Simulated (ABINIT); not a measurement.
**A GW run on LiBr (P6_3mc) in ABINIT, with inputs changed**

Aim: change inputs of a GW run on LiBr (P6_3mc) and see what moves.

Program: ABINIT 10.8.3. Level of theory: LDA and many-body steps on it, plane waves. Results are calculated unless marked as measured.

Report form: the programs' logs are mostly left out.

**1. The structure**

Symmetry: P6_3mc, No. 186, hexagonal system. Conventional cell: a = 4.140 Å, b = 4.140 Å, c = 6.693 Å, α = 90.00°, β = 90.00°, γ = 120.00°. Nearest to Li lie 4 Br at 2.52 to 2.54 Å. Nearest to Br lie 4 Li at 2.52 to 2.54 Å. Farther neighbours and most contacts between anions are not listed.

As a file:

```cif
data_structure
_symmetry_space_group_name_H-M 'P 1'
_symmetry_Int_Tables_number 1
_cell_length_a 4.1399
_cell_length_b 4.1399
_cell_length_c 6.6933
_cell_angle_alpha 90.000
_cell_angle_beta 90.000
_cell_angle_gamma 120.000
_cell_volume 99.34
loop_
_atom_site_label
_atom_site_type_symbol
_atom_site_fract_x
_atom_site_fract_y
_atom_site_fract_z
_atom_site_occupancy
Li1 Li 0.66667 0.33333 0.87688 1
Li2 Li 0.33333 0.66667 0.37688 1
Br3 Br 0.66667 0.33333 0.49812 1
Br4 Br 0.33333 0.66667 0.99812 1
```

The cell and positions are those that the Materials Project relaxed with its own functionals (PBE, PBE+U or r2SCAN), kept fixed. This is not the form that LiBr usually takes at ambient conditions.

**2. Screening, 3×3×2 mesh, 85 bands, screening to 122.5 eV**

This step: ABINIT 10.8.3; RPA screening on LDA, plane waves, norm-conserving pseudopotentials.

The RPA dielectric matrix is built and inverted for each q.

Contents of run.abi:

```
acell 3*1.0 Angstrom
rprim 
  4.139870978409 -0.000000000002 0.000000000000
  -2.069935489203 3.585233435693 0.000000000000
  0.000000000000 0.000000000000 6.693291490000
ntypat 2
znucl 3 35
natom 4
typat 1 1 2 2
xred 
  0.666666666667 0.333333333333 0.876875240000
  0.333333333333 0.666666666667 0.376875240000
  0.666666666667 0.333333333333 0.498122760000
  0.333333333333 0.666666666667 0.998122760000
pp_dirpath "pseudos"
pseudos "Li.upf, Br.upf"
ecut 33
ngkpt 3 3 2
nshiftk 1
shiftk 0 0 0
kptopt 1
chksymbreak 0
istwfk *1
occopt 1
irdwfk 1
optdriver 3
nband 85
ecuteps 4.5
inclvkb 2
awtr 1
symchi 1
indata_prefix "in"
outdata_prefix "out"
tmpdata_prefix "tmp"
```

On the command line:

```console
OMP_NUM_THREADS=1 mpirun -n 4 abinit run.abi > log
```

Wall time 21 s (4 MPI ranks of Arm Neoverse N1, shared host); peak memory 0.83 GiB; 83 s of CPU time.

This step gave:

- ε∞ with local fields, on this mesh, along the program's q direction: 2.813
- the same without local fields: 3.365
- plasma frequency: 16.66 eV
- plane waves in the screening matrix: 313

Local fields lower ε∞ by 16 %. On a Γ-centred mesh this coarse the value itself is usually too large, while a short band sum pulls it down.

**3. Base**

The self-energy is evaluated for the states that the input lists, and the levels follow from it, in one-shot runs by the linearised quasiparticle equation.

This step: G0W0 on LDA, plane waves, norm-conserving pseudopotentials.

Edit run.abi of step 2 so:

```diff
@@ -25,8 +25,15 @@
 irdwfk 1
-optdriver 3
+optdriver 4
 nband 85
+gwcalctyp 0
+ecutsigx 33
+symsigma 1
+nkptgw 1
+kptgw 
+  0.0000000000 0.0000000000 0.0000000000
+bdgw 
+  8 12
 ecuteps 4.5
-inclvkb 2
-awtr 1
-symchi 1
+irdscr 1
+ppmodel 1
 indata_prefix "in"
```

The job ended after 8.9 s (4 MPI ranks; peak memory 0.7 GiB).

This step gave:

- G0W0 gap on the points computed: 7.072 eV
- starting gap on the mesh: 4.634 eV
- k of the valence top: 0, 0, 0
- k of the conduction bottom: 0, 0, 0
- Z at the valence top: 0.814
- Z at the conduction bottom: 0.852
- least direct G0W0 gap on the computed points: 7.072 eV

The gap on the mesh goes from 4.63 eV to 7.07 eV, a correction of +2.44 eV.

**4. Coulomb singularity**

Edit run.abi of step 3 so:

```diff
@@ -38,2 +38,3 @@
 ppmodel 1
+gw_icutcoul 0
 indata_prefix "in"
```

Elapsed: 8.8 s, on 4 MPI ranks; peak memory 0.7 GiB.

This step gave:

- G0W0 gap on the points computed: 7.095 eV
- starting gap on the mesh: 4.634 eV
- k of the valence top: 0, 0, 0
- k of the conduction bottom: 0, 0, 0
- Z at the valence top: 0.817
- Z at the conduction bottom: 0.849
- least direct G0W0 gap on the computed points: 7.095 eV

Against G0W0 in ABINIT (3×3×2 mesh, 85 bands, screening to 122.5 eV, Godby-Needs plasmon pole), the gap moves by +0.023 eV.

**5. The runs together**

Times are wall times on 4 MPI ranks of Arm Neoverse N1, shared host, good to a factor of about two. A run's time includes the screening step that it read.

| run | mesh | bands | screening cutoff (eV) | DFT gap (eV) | gap on the mesh (eV) | direct (eV) | ε∞ used | time |
| --- | --- | --- | --- | --- | --- | --- | --- | --- |
| base | 3×3×2 | 85 | 122.5 | 4.634 | 7.072 | 7.072 | 2.81 | 30 s |
| Coulomb singularity | 3×3×2 | 85 | 122.5 | 4.634 | 7.095 | 7.095 | 2.81 | 30 s |

**6. Summary of results**

| Quantity | Value |
| --- | --- |
| base | 7.072 eV |
| Coulomb singularity | 7.095 eV |
| known limits | not at the basis limit; no spin-orbit coupling; coarse k mesh |

**Reading.** Coulomb singularity: +0.023 eV against base (keys changed: gw_icutcoul). Bands and cutoff are finite, so the gap is not at the basis limit. The miss can reach some tenths of an eV and take either sign; the mesh is an error of its own. In the G0W0 runs levels were corrected at 1 k point alone, so a gap called «on the mesh» is the least over those, and an edge elsewhere would be missed. The 3×3×2 mesh is coarse for this cell, which bears on the long-range parts of exchange and screening. The many-body steps are scalar-relativistic: spin-orbit coupling is not in them.

[Paths, hosts, dates, memory and timing lines, banners, echoed tables and standing remarks are left out of the program output.]

[Logs are printed without paths, hosts, clocks, repeated set-up lines and the standing remarks that a program may print on its own settings, such as how far it seeks lower states.]

[Runs of the session that timed out or met a known fault of the program may be left out.]

[Hosts, paths, dates, database ids (printed as entryN), source tags and the programs' standing remarks are cut or masked in the printed files.]

[G0W0 gaps are taken among the corrected bands and points alone; a level outside them can change the order at an edge.]

[Where the unnamed code stands beside ABINIT at settings called matched, ABINIT's density can come from a denser mesh and the files from another edition; pairs whose starting gaps differed by over 0.03 eV were left out, so agreement reads better than it is.]
